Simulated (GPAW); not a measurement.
## Li2HN (R3m): the N K absorption edge

Aim: the near-edge shape at the N K edge of Li2HN (R3m), and what the core hole does to it.

Calculated with GPAW 26.7.0; X-ray absorption from dipole matrix elements to empty bands, plane-wave PAW LDA.

## 1. Starting point

The structure is trigonal, space group R3m (No. 160). Conventional cell: a = 3.603 Å, b = 3.603 Å, c = 9.097 Å, α = 90.00°, β = 90.00°, γ = 120.00°. Nearest to N lie 1 H at 1.03 Å and 7 Li at 2.07 to 2.29 Å. Nearest to Li lie 4 N at 2.07 to 2.29 Å and 3 H at 2.08 Å. Nearest to Li lie 1 H at 1.76 Å and 3 N at 2.09 Å. Nearest to H lie 1 N at 1.03 Å and 4 Li at 1.76 to 2.08 Å. Farther neighbours and most contacts between anions are not listed.

## 2. The field without a hole

The ground state comes first: it tells whether the system has a gap, which decides how the excited electron is treated.

Input file scf.py:

```python
import numpy as np
from ase import Atoms
from ase.parallel import parprint, paropen
from gpaw import GPAW, PW, FermiDirac, Mixer, MixerDif, setup_paths
from gpaw.test import gen
setup_paths.insert(0, '.')
gen('N', name='nch1s', xcname='LDA', corehole=(1, 0, 0), write_xml=True)
from gpaw.mpi import world
world.barrier()

atoms = Atoms('NLi2H',
    cell=[[1.80155085, 1.04012587, 3.03234123],
     [-1.80155085, 1.04012587, 3.03234123],
     [0, -2.08025174, 3.03234123]],
    scaled_positions=[[0.024974, 0.024974, 0.024974],
     [0.252754, 0.252754, 0.252754],
     [0.71779, 0.71779, 0.71779],
     [0.911483, 0.911483, 0.911483]],
    pbc=True)
atoms.calc = calc = GPAW(legacy_gpaw=True, mode=PW(500), xc='LDA', setups={0: 'nch1s'},
    kpts={'size': (8, 8, 8), 'gamma': True}, occupations=FermiDirac(0.05),
    charge=0, mixer=Mixer(0.1, 5, 50), maxiter=150,
    convergence={'density': 0.0001}, txt='scf.txt')
energy = atoms.get_potential_energy() + calc.get_reference_energy()
ef = calc.get_fermi_level()
out = dict(energy=energy, fermi=ef, forces=atoms.get_forces().tolist())
parprint(f'all-electron energy {energy:.4f} eV, Fermi level {ef:.4f} eV')
ev = np.array([[calc.get_eigenvalues(k, s) for k in range(len(calc.get_ibz_k_points()))] for s in range(calc.get_number_of_spins())])
out['homo'], out['lumo'], out['counts'] = ev[ev < ef].max(), ev[ev > ef].min(), sorted(set((ev < ef).sum((0, 2)).tolist()))
out['filled'] = (ev[:, 0] < ef).sum(1).tolist()
import json
with paropen('out.json', 'w') as f:
    json.dump(out, f)
```

On the command line:

```console
$ OMP_NUM_THREADS=1 mpirun -n 4 gpaw python scf.py
```

Numbers of over 12 decimals in the logs are rounded to 6 here.

Log:

```text
Input parameters:
  convergence: {density: 0.0001}
  kpts: {gamma: True,
         size: (8, 8, 8)}
  maxiter: 150
  mixer: {backend: pulay,
          beta: 0.1,
          method: separate,
          nmaxold: 5,
          weight: 50}
  mode: {ecut: 500.0,
         name: pw}
  occupations: {fixmagmom: False,
                name: fermi-dirac,
                width: 0.05}
  setups: {0: nch1s}

Initialize ...

[... PAW data sets ...]

Reference energy: -1882.220993  # eV

Spin-paired calculation

[... convergence settings ...]
Symmetries present (total): 2
  [... symmetry matrices ...]

512 k-points: 8 x 8 x 8 Monkhorst-Pack grid + [1/16,1/16,1/16]
150 k-points in the irreducible part of the Brillouin zone
       k-points in crystal coordinates                weights
   0:     0.00000000    0.00000000    0.00000000          1/512
   1:     0.00000000    0.00000000    0.12500000          2/512
   2:     0.00000000    0.00000000    0.25000000          2/512
   3:     0.00000000    0.00000000    0.37500000          2/512
   4:     0.00000000    0.00000000    0.50000000          1/512
   5:     0.12500000   -0.12500000    0.00000000          2/512
   6:     0.12500000   -0.12500000    0.12500000          4/512
   7:     0.12500000   -0.12500000    0.25000000          4/512
   8:     0.12500000   -0.12500000    0.37500000          4/512
   9:     0.12500000   -0.12500000    0.50000000          2/512
          ...
 149:     0.50000000    0.50000000    0.50000000          1/512

Wave functions: Plane wave expansion
  Cutoff energy: 500.000 eV
  Number of coefficients (min, max): 858, 887
  Pulay-stress correction: 0.000000 eV/Ang^3 (de/decut=0.000000)
  Using FFTW library
  Wavefunction extrapolation:
    Improved wavefunction reuse through dual PAW basis

Occupation numbers: Fermi-Dirac:
  width: 0.0500  # eV

Eigensolver
   Davidson(niter=2)

Densities:
  Coarse grid: 20*20*20 grid
  Fine grid: 40*40*40 grid
  Total Charge: 0.000000

Density mixing:
  Method: separate
  Backend: pulay
  Linear mixing parameter: 0.1
  old densities: 5
  Width of damping distribution: 1.1
  Damping of long wavelength oscillations: 50

[... Hamiltonian set-up ...]
Number of atoms: 4
Number of atomic orbitals: 13
Number of bands in calculation: 9
Number of valence electrons: 8
Bands to converge: occupied

... initialized

Initializing position-dependent things.

Density initialized from atomic densities
Creating initial wave functions:
  9 bands from LCAO basis set

       H

       Li

       Li

       N

Atomic positions and initial magnetic moments

Positions:
   0 N      0.000000    0.000000    0.227189    ( 0.0000,  0.0000,  0.0000)
   1 Li    -0.000000    0.000000    2.299309    ( 0.0000,  0.0000,  0.0000)
   2 Li    -0.000000   -0.000000    6.529753    ( 0.0000,  0.0000,  0.0000)
   3 H     -0.000000    0.000000    8.291782    ( 0.0000,  0.0000,  0.0000)

Unit cell:
           periodic     x           y           z      points  spacing
  1. axis:    yes    1.801551    1.040126    3.032341    20     0.1476
  2. axis:    yes   -1.801551    1.040126    3.032341    20     0.1476
  3. axis:    yes    0.000000   -2.080252    3.032341    20     0.1476

  Lengths:   3.677301   3.677301   3.677301
  Angles:   58.669492  58.669492  58.669492

Effective grid spacing dv^(1/3) = 0.1621

iter:   1   -19.292318
iter:   2   -18.669567   -1.51  -0.63
iter:   3   -18.082019   -1.22  -0.73
iter:   4   -18.006580   -2.71  -1.03
iter:   5   -17.995591   -2.84  -1.39
iter:   6   -17.995732   -3.24  -2.22
iter:   7   -17.994329c  -3.59  -2.14
iter:   8   -17.994420c  -5.07  -2.82
iter:   9   -17.994271c  -4.53  -2.72
iter:  10   -17.994263c  -6.14  -3.30
iter:  11   -17.994262c  -7.42c -4.07c

Converged after 11 iterations.

Dipole moment: (-0.000000, 0.000000, -4.578972) |e|*Ang

Energy contributions relative to reference atoms: (reference = -1882.220993)

Kinetic:        +13.754839
Potential:      -11.986300
External:        +0.000000
XC:             -19.682619
Entropy (-ST):   -0.000000
Local:           -0.080183
SIC:             +0.000000
--------------------------
Free energy:    -17.994262
Extrapolated:   -17.994262

Showing only first 2 kpts
 Kpt  Band  Eigenvalues  Occupancy
  0     2      1.49963    2.00000
  0     3      1.49963    2.00000
  0     4      3.88903    0.00000
  0     5      8.14541    0.00000

  1     2      0.95882    2.00000
  1     3      1.40266    2.00000
  1     4      4.33349    0.00000
  1     5      8.18885    0.00000

Fermi level: 2.52116

Gap: 2.389 eV
Transition (v -> c):
  (s=0, k=0, n=3, [0.00, 0.00, 0.00]) -> (s=0, k=0, n=4, [0.00, 0.00, 0.00])
No difference between direct/indirect transitions

Forces in eV/Ang:
  0 N     0.00000   -0.00000    0.19253
  1 Li    0.00000    0.00000   -0.00573
  2 Li    0.00000   -0.00000   -0.07814
  3 H     0.00000    0.00000   -0.11261
Scalar-relativistic atomic LDA calculation for N (Nitrogen, Z=7)
Core hole in 1s state (1s occupation: 2.0)
300 radial gridpoints.
|------------------------------------------------|
|------------------------------------------------|
[... the atom generator's iteration count ...]

Energy contributions:
-------------------------
Kinetic:      +53.816217
XC:            -6.142385
Potential:   -101.727472
-------------------------
Total:        -54.053639

state      eigenvalue         ekin         rmax
-----------------------------------------------
1s^2.0 :   -14.019608    21.782698        0.149
2s^2.0 :    -0.676924     2.368146        1.016
2p^3.0 :    -0.265967     1.838177        0.965
-----------------------------------------------
(units: Bohr and Hartree)

Generating PAW setup
Kinetic energy of the core from tauc = 43.592016
Cutoffs:
rc(s)=1.140
rc(p)=1.000
rc(d)=1.090
rc(vbar)=1.120
rc(comp)=1.090
rc(nct)=1.140

Kinetic energy of the core states: 43.565395
Charge: 0.0
Core electrons: 2.0
Valence electrons: 5.0
Pseudo-core charge: 0.013034
Shape function alpha=8.417
Pseudo-electron charge 5.012684
state    eigenvalue         norm
--------------------------------
2s(2) :    -0.676924     1.071713
*s    :     0.323076
2p(3) :    -0.265967     0.952074
*p    :     0.734033
*d    :     0.000000
--------------------------------

Diagonalizing with gridspacing h=0.050

state   all-electron     PAW
-------------------------------
2s:      -0.676924    -0.677975
2p:      -0.265967    -0.268121
*d:                    0.048644
*f:                    0.076426
-------------------------------
all-electron energy -1900.2153 eV, Fermi level 2.5212 eV
```

Run time: 5.4 s. Hardware: 4 MPI ranks of Arm Neoverse V2, shared host; peak memory 0.18 GiB.

The mesh shows a gap of 2.39 eV, so the hole is first treated in a charged cell, without the excited electron.

## 3. Spectrum without a core hole, N atom 1

Without a hole the spectrum is the empty density of states of the right symmetry on the absorber, weighted by matrix elements. It needs only the small cell and serves as the baseline. The data set with a hole of occupation 0 only carries the core orbital.

The absorber has 1 H at 1.03 Å, 1 Li at 2.07 Å, 3 Li at 2.09 Å and 3 Li at 2.29 Å (distorted cubic, site symmetry 3m).

Input file xas.py:

```python
import numpy as np
from ase import Atoms
from ase.parallel import parprint, paropen
from gpaw import GPAW, PW, FermiDirac, Mixer, MixerDif, setup_paths
from gpaw.test import gen
setup_paths.insert(0, '.')
gen('N', name='nch1s', xcname='LDA', corehole=(1, 0, 0), write_xml=True)
from gpaw.mpi import world
world.barrier()

atoms = Atoms('NLi2H',
    cell=[[1.80155085, 1.04012587, 3.03234123],
     [-1.80155085, 1.04012587, 3.03234123],
     [0, -2.08025174, 3.03234123]],
    scaled_positions=[[0.024974, 0.024974, 0.024974],
     [0.252754, 0.252754, 0.252754],
     [0.71779, 0.71779, 0.71779],
     [0.911483, 0.911483, 0.911483]],
    pbc=True)
atoms.calc = calc = GPAW(legacy_gpaw=True, mode=PW(500), xc='LDA', setups={0: 'nch1s'},
    kpts={'size': (8, 8, 8), 'gamma': True}, occupations=FermiDirac(0.02),
    charge=0, mixer=Mixer(0.1, 5, 50), maxiter=150,
    convergence={'density': 0.0001}, txt='scf.txt')
energy = atoms.get_potential_energy() + calc.get_reference_energy()
ef = calc.get_fermi_level()
out = dict(energy=energy, fermi=ef, forces=atoms.get_forces().tolist())
parprint(f'all-electron energy {energy:.4f} eV, Fermi level {ef:.4f} eV')
ev = np.array([[calc.get_eigenvalues(k, s) for k in range(len(calc.get_ibz_k_points()))] for s in range(calc.get_number_of_spins())])
out['homo'], out['lumo'], out['counts'] = ev[ev < ef].max(), ev[ev > ef].min(), sorted(set((ev < ef).sum((0, 2)).tolist()))
out['filled'] = (ev[:, 0] < ef).sum(1).tolist()

from ase.units import Ha
from gpaw.xas import dipole_matrix_elements
nb = int(calc.get_number_of_electrons() / 2) + 24
top = nb
nscf = calc.fixed_density(kpts={'size': (6, 6, 6), 'gamma': True},
    convergence={'eigenstates': 1.0}, txt='nscf.txt')
nscf.diagonalize_full_hamiltonian(nbands=nb)
cell = atoms.cell.array
ops = [cell.T @ U.T @ np.linalg.inv(cell.T) for U in nscf.wfs.kd.symmetry.op_scc]
filled = [4]  # bands filled in the ground state, by spin
E = np.arange(-25, 34, 0.1)
fwhm = np.interp(E, [4, 25], [0.9, 3.5])
Y, X, zero, highest = 0, 0, 1e9, 1e9
for spin in range(nscf.get_number_of_spins()):
    wfs = nscf.wfs
    A = dipole_matrix_elements(wfs.setups[0])
    eps = np.zeros((wfs.kd.nibzkpts, nb))
    d = np.zeros((3, A.shape[1], wfs.kd.nibzkpts, nb), complex)
    for kpt in wfs.kpt_u:
        if kpt.s == spin and 0 in kpt.P_ani:
            eps[kpt.k] = kpt.eps_n * Ha
            d[:, :, kpt.k] = (kpt.weight * wfs.nspins / 2) ** 0.5 * np.inner(A, kpt.P_ani[0])
    world.sum(eps)
    world.sum(d)
    T = np.einsum('amkn,bmkn->abkn', d, d.conj()).real
    T = sum(np.einsum('ai,ijkn,bj->abkn', R, T, R) for R in ops) / len(ops)
    empty = np.ones_like(eps, bool) & (np.arange(nb) >= filled[spin])
    zero, highest = min(zero, eps[empty].min()), min(highest, eps[:, top - 1].min())
    lines = [(eps, T, empty)] if spin == 0 else lines + [(eps, T, empty)]
for eps, T, empty in lines:
    f = np.einsum('aakn->akn', T).reshape(3, -1)
    x = eps.ravel() - zero
    w = np.interp(x, E, fwhm) / 2.35482
    g = np.exp(-0.5 * ((E[:, None] - x) / w) ** 2) / (w * (2 * np.pi) ** 0.5)
    Y = Y + (f * empty.ravel()) @ g.T
    X = X + (f * ~empty.ravel()) @ g.T
out.update(E=E.round(2).tolist(), xas=Y.tolist(), xes=X.tolist(), zero=zero, valid=highest - zero, nk=len(eps), nb=nb)
for i in range(0, len(E), 10):
    parprint(f'{E[i]:7.2f}', *(f'{v:10.3e}' for v in Y[:, i]))
import json
with paropen('out.json', 'w') as f:
    json.dump(out, f)
```

On the command line:

```console
$ OMP_NUM_THREADS=1 mpirun -n 4 gpaw python xas.py
```

Log:

```text
Input parameters:
  convergence: {density: 0.0001}
  kpts: {gamma: True,
         size: (8, 8, 8)}
  maxiter: 150
  mixer: {backend: pulay,
          beta: 0.1,
          method: separate,
          nmaxold: 5,
          weight: 50}
  mode: {ecut: 500.0,
         name: pw}
  occupations: {fixmagmom: False,
                name: fermi-dirac,
                width: 0.02}
  setups: {0: nch1s}

Initialize ...

[...]
*p    :     0.734033
*d    :     0.000000
--------------------------------

Diagonalizing with gridspacing h=0.050

state   all-electron     PAW
-------------------------------
2s:      -0.676924    -0.677975
2p:      -0.265967    -0.268121
*d:                    0.048644
*f:                    0.076426
-------------------------------
all-electron energy -1900.2153 eV, Fermi level 1.9146 eV
[...]
32.00  9.210e-05  9.210e-05  6.810e-05
  33.00  9.141e-05  9.141e-05  7.813e-05
[key lines of the parts left out:]
Converged after 11 iterations.
Dipole moment: (-0.000000, 0.000000, -4.578972) |e|*Ang
Free energy:    -17.994262
Fermi level: 1.91463
```

Elapsed: 27 s, on 4 MPI ranks; peak memory 0.27 GiB; 1.8 min of CPU time.

The N K spectrum, N atom 1, no core hole (energy from the lowest empty level; intensity scaled to a mean of 1 over the first 20 eV; polarised curves are means over the symmetry-equivalent atoms):

| E (eV) | isotropic | ε ⊥ c | ε ∥ c |
| --- | --- | --- | --- |
| -2.0 | 0.00 | 0.00 | 0.00 |
| -1.0 | 0.00 | 0.00 | 0.00 |
| 0.0 | 0.03 | 0.02 | 0.05 |
| 1.0 | 0.54 | 0.36 | 0.91 |
| 2.0 | 1.30 | 0.64 | 2.62 |
| 3.0 | 0.46 | 0.23 | 0.91 |
| 4.0 | 1.19 | 1.28 | 1.00 |
| 5.0 | 1.33 | 0.92 | 2.16 |
| 6.0 | 1.31 | 1.42 | 1.09 |
| 7.0 | 2.10 | 2.55 | 1.19 |
| 8.0 | 1.78 | 2.20 | 0.94 |
| 9.0 | 1.02 | 1.24 | 0.57 |
| 10.0 | 0.49 | 0.52 | 0.43 |
| 11.0 | 0.43 | 0.45 | 0.41 |
| 12.0 | 0.56 | 0.62 | 0.43 |
| 13.0 | 0.62 | 0.65 | 0.56 |
| 14.0 | 0.90 | 0.81 | 1.07 |
| 15.0 | 1.20 | 0.89 | 1.80 |
| 16.0 | 1.33 | 0.93 | 2.14 |
| 17.0 | 1.23 | 1.01 | 1.66 |
| 18.0 | 0.94 | 0.93 | 0.97 |
| 19.0 | 0.77 | 0.74 | 0.83 |
| 20.0 | 0.73 | 0.62 | 0.94 |
| 21.0 | 0.67 | 0.56 | 0.89 |
| 22.0 | 0.60 | 0.52 | 0.77 |
| 23.0 | 0.57 | 0.51 | 0.69 |
| 24.0 | 0.55 | 0.51 | 0.62 |
| 25.0 | 0.53 | 0.52 | 0.54 |
| 26.0 | 0.49 | 0.51 | 0.45 |
| 27.0 | 0.47 | 0.50 | 0.41 |
| 28.0 | 0.46 | 0.48 | 0.41 |
| 29.0 | 0.45 | 0.46 | 0.43 |
| 30.0 | 0.45 | 0.47 | 0.41 |
| 31.0 | 0.47 | 0.51 | 0.39 |
| 32.0 | 0.49 | 0.54 | 0.40 |

Main maxima below 24 eV (height): 2.1 eV (1.32), 4.6 eV (1.49), 7.3 eV (2.16) and 16.1 eV (1.33). A K edge sees empty p states on the absorber.

The same matrix elements for filled bands give the N K emission of N atom 1 (ground-state approximation; energy from the lowest empty level, largest value 1):

| E (eV) | emission |
| --- | --- |
| -24.00 | 0.00 |
| -23.25 | 0.00 |
| -22.50 | 0.00 |
| -21.75 | 0.00 |
| -21.00 | 0.00 |
| -20.25 | 0.00 |
| -19.50 | 0.00 |
| -18.75 | 0.00 |
| -18.00 | 0.00 |
| -17.25 | 0.00 |
| -16.50 | 0.04 |
| -15.75 | 0.04 |
| -15.00 | 0.00 |
| -14.25 | 0.00 |
| -13.50 | 0.00 |
| -12.75 | 0.00 |
| -12.00 | 0.00 |
| -11.25 | 0.00 |
| -10.50 | 0.00 |
| -9.75 | 0.00 |
| -9.00 | 0.00 |
| -8.25 | 0.04 |
| -7.50 | 0.22 |
| -6.75 | 0.41 |
| -6.00 | 0.19 |
| -5.25 | 0.09 |
| -4.50 | 0.51 |
| -3.75 | 0.89 |
| -3.00 | 0.87 |
| -2.25 | 0.18 |
| -1.50 | 0.00 |
| -0.75 | 0.00 |
| 0.00 | 0.00 |
| 0.75 | 0.00 |
| 1.50 | 0.00 |
| 2.25 | 0.00 |
| 3.00 | 0.00 |

Emission maxima: -16.2 eV (0.07), -6.8 eV (0.42) and -3.4 eV (1.00).

## 4. Reference energy of the supercell

The photon energy needs a difference of total energies, so the cell and mesh of the coming hole run are first run without a hole.

Changes to scf.py since step 2:

```diff
@@ -10,13 +10,41 @@
 
-atoms = Atoms('NLi2H',
-    cell=[[1.80155085, 1.04012587, 3.03234123],
-     [-1.80155085, 1.04012587, 3.03234123],
-     [0, -2.08025174, 3.03234123]],
-    scaled_positions=[[0.024974, 0.024974, 0.024974],
-     [0.252754, 0.252754, 0.252754],
-     [0.71779, 0.71779, 0.71779],
-     [0.911483, 0.911483, 0.911483]],
+atoms = Atoms('N8Li16H8',
+    cell=[[-7.20620342, 0, 0],
+     [3.60310171, -6.24075522, 0],
+     [3.60310171, 2.08025174, 6.06468245]],
+    scaled_positions=[[0.024974, 0.012487, 0.037461],
+     [0.524974, 0.512487, 0.537461],
+     [0.524974, 0.012487, 0.537461],
+     [0.024974, 0.012487, 0.537461],
+     [0.524974, 0.512487, 0.037461],
+     [0.524974, 0.012487, 0.037461],
+     [0.024974, 0.512487, 0.037461],
+     [0.024974, 0.512487, 0.537461],
+     [0.252754, 0.126377, 0.379131],
+     [0.752754, 0.626377, 0.879131],
+     [0.752754, 0.126377, 0.879131],
+     [0.252754, 0.126377, 0.879131],
+     [0.752754, 0.626377, 0.379131],
+     [0.752754, 0.126377, 0.379131],
+     [0.252754, 0.626377, 0.379131],
+     [0.252754, 0.626377, 0.879131],
+     [0.71779, 0.358895, 0.076685],
+     [0.21779, 0.858895, 0.576685],
+     [0.21779, 0.358895, 0.576685],
+     [0.71779, 0.358895, 0.576685],
+     [0.21779, 0.858895, 0.076685],
+     [0.21779, 0.358895, 0.076685],
+     [0.71779, 0.858895, 0.076685],
+     [0.71779, 0.858895, 0.576685],
+     [0.911483, 0.4557415, 0.3672245],
+     [0.411483, 0.9557415, 0.8672245],
+     [0.411483, 0.4557415, 0.8672245],
+     [0.911483, 0.4557415, 0.8672245],
+     [0.411483, 0.9557415, 0.3672245],
+     [0.411483, 0.4557415, 0.3672245],
+     [0.911483, 0.9557415, 0.3672245],
+     [0.911483, 0.9557415, 0.8672245]],
     pbc=True)
 atoms.calc = calc = GPAW(legacy_gpaw=True, mode=PW(500), xc='LDA', setups={0: 'nch1s'},
-    kpts={'size': (8, 8, 8), 'gamma': True}, occupations=FermiDirac(0.05),
+    kpts={'size': (3, 3, 3), 'gamma': True}, occupations=FermiDirac(0.02),
     charge=0, mixer=Mixer(0.1, 5, 50), maxiter=150,
```

On the command line:

```console
$ OMP_NUM_THREADS=1 mpirun -n 4 gpaw python scf.py
```

Log:

```text
Input parameters:
  convergence: {density: 0.0001}
  kpts: {gamma: True,
         size: (3, 3, 3)}
  maxiter: 150
  mixer: {backend: pulay,
          beta: 0.1,
          method: separate,
          nmaxold: 5,
          weight: 50}
  mode: {ecut: 500.0,
         name: pw}
  occupations: {fixmagmom: False,
                name: fermi-dirac,
                width: 0.02}
  setups: {0: nch1s}

Initialize ...

[...]
--------------------------------
2s(2) :    -0.676924     1.071713
*s    :     0.323076
2p(3) :    -0.265967     0.952074
*p    :     0.734033
*d    :     0.000000
--------------------------------

Diagonalizing with gridspacing h=0.050

state   all-electron     PAW
-------------------------------
2s:      -0.676924    -0.677975
2p:      -0.265967    -0.268121
*d:                    0.048644
*f:                    0.076426
-------------------------------
all-electron energy -15201.7422 eV, Fermi level 1.9507 eV
[key lines of the parts left out:]
Converged after 14 iterations.
Dipole moment: (4.009901, 2.296555, -29.936878) |e|*Ang
Free energy:   -143.974275
Fermi level: 1.95069
```

Wall time 23 s (4 MPI ranks); peak memory 0.32 GiB.

Reference energy: -15201.742 eV with the cores included.

(Part 1 of 3 ends here.)

[Banner, clock and machine lines of the logs are left out without a mark of their own.]

[Logs are printed without paths, hosts, clocks, repeated set-up lines and the standing remarks that a program may print on its own settings, such as how far it seeks lower states.]

[Hosts, paths, dates, database ids (printed as entryN), source tags and the programs' standing remarks are cut or masked in the printed files.]

[Lists of maxima count a maximum above −3 eV only where it reaches 4 % of the highest in the window and stands out from its surroundings by 2 % of it (1.5 % where it reaches 55 %); shoulders and weaker maxima are passed over, and of the rest the first, up to two pre-edge ones and the few strongest are named.]
